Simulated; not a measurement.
Computed results, one entry a study.

**Lattice dynamics of CdO (Monteponite, Fm-3m)**

Symmetry: Fm-3m, No. 225, cubic system. Conventional cell: a = 4.726 Å, b = 4.726 Å, c = 4.726 Å, α = 90.00°, β = 90.00°, γ = 90.00°. Nearest to Cd lie 6 O at 2.36 Å. Nearest to O lie 6 Cd at 2.36 Å. Farther neighbours and most contacts between anions are not listed.

```
Cd O
1.0
     0.00000    2.36316    2.36316
     2.36316    0.00000    2.36316
     2.36316    2.36316    0.00000
Cd O
1 1
Cartesian
  0.0000 0.0000 0.0000
  2.3632 2.3632 2.3632
```

| Item | Value |
| --- | --- |
| method | DFT PBE+D3(BJ), scalar-relativistic, plane waves, PAW |
| program | unnamed code |
| settings of one run | cutoff 420 eV, 16×16×16 k-mesh, 4×4×4 q-mesh, Methfessel-Paxton occupations, smearing width 0.15 eV |
| cost | 2 runs, 15 min in all on 4 threads of Arm Neoverse N1, shared host (the runs of this entry) |
| notes | With no gap, or one that is small against the smearing, the frequencies hang on the k mesh and the smearing, most of all near Kohn anomalies. A semilocal functional can close a gap that the real compound would have, so the metallic treatment may be an artefact of the level. In the phonons the program treats the change of the C6 weights of the dispersion term with coordination only in part. These are harmonic frequencies at zero temperature: anharmonic shifts, linewidths and thermal expansion are left out. |
| space group (within 0.01 Å) | Fm-3m |
| volume per atom | 13.2 Å³ |
| electronic character | no gap on this mesh |
| highest optical mode at the zone centre (no LO-TO term) | 249 cm⁻¹ |
| lowest optical zone-centre mode | 249 cm⁻¹ |
| lowest mode on the q mesh (acoustic modes at Γ apart) | 69.0 cm⁻¹ |
| highest frequency on the path or at a solved wavevector | 454 cm⁻¹ |
| zero-point energy per atom | 40.2 meV |
| heat capacity at 300 K | 22.4 J/(mol atoms K) |
| vibrational entropy at 300 K | 29.2 J/(mol atoms K) |
| Debye temperature (second moment) | 453 K |
| imaginary modes on the 4×4×4 q mesh | none |

The structure is a minimum as far as tested: no mode is imaginary at the 8 irreducible wavevectors of the 4×4×4 mesh, and the softest away from the acoustic zeros lies at 69 cm⁻¹. The optical modes at Γ form one degenerate level at 249 cm⁻¹.

[Logs are printed without paths, hosts, clocks, repeated set-up lines and the standing remarks that a program may print on its own settings, such as how far it seeks lower states.]

[Hosts, paths, dates, database ids (printed as entryN), source tags and the programs' standing remarks are cut or masked in the printed files.]
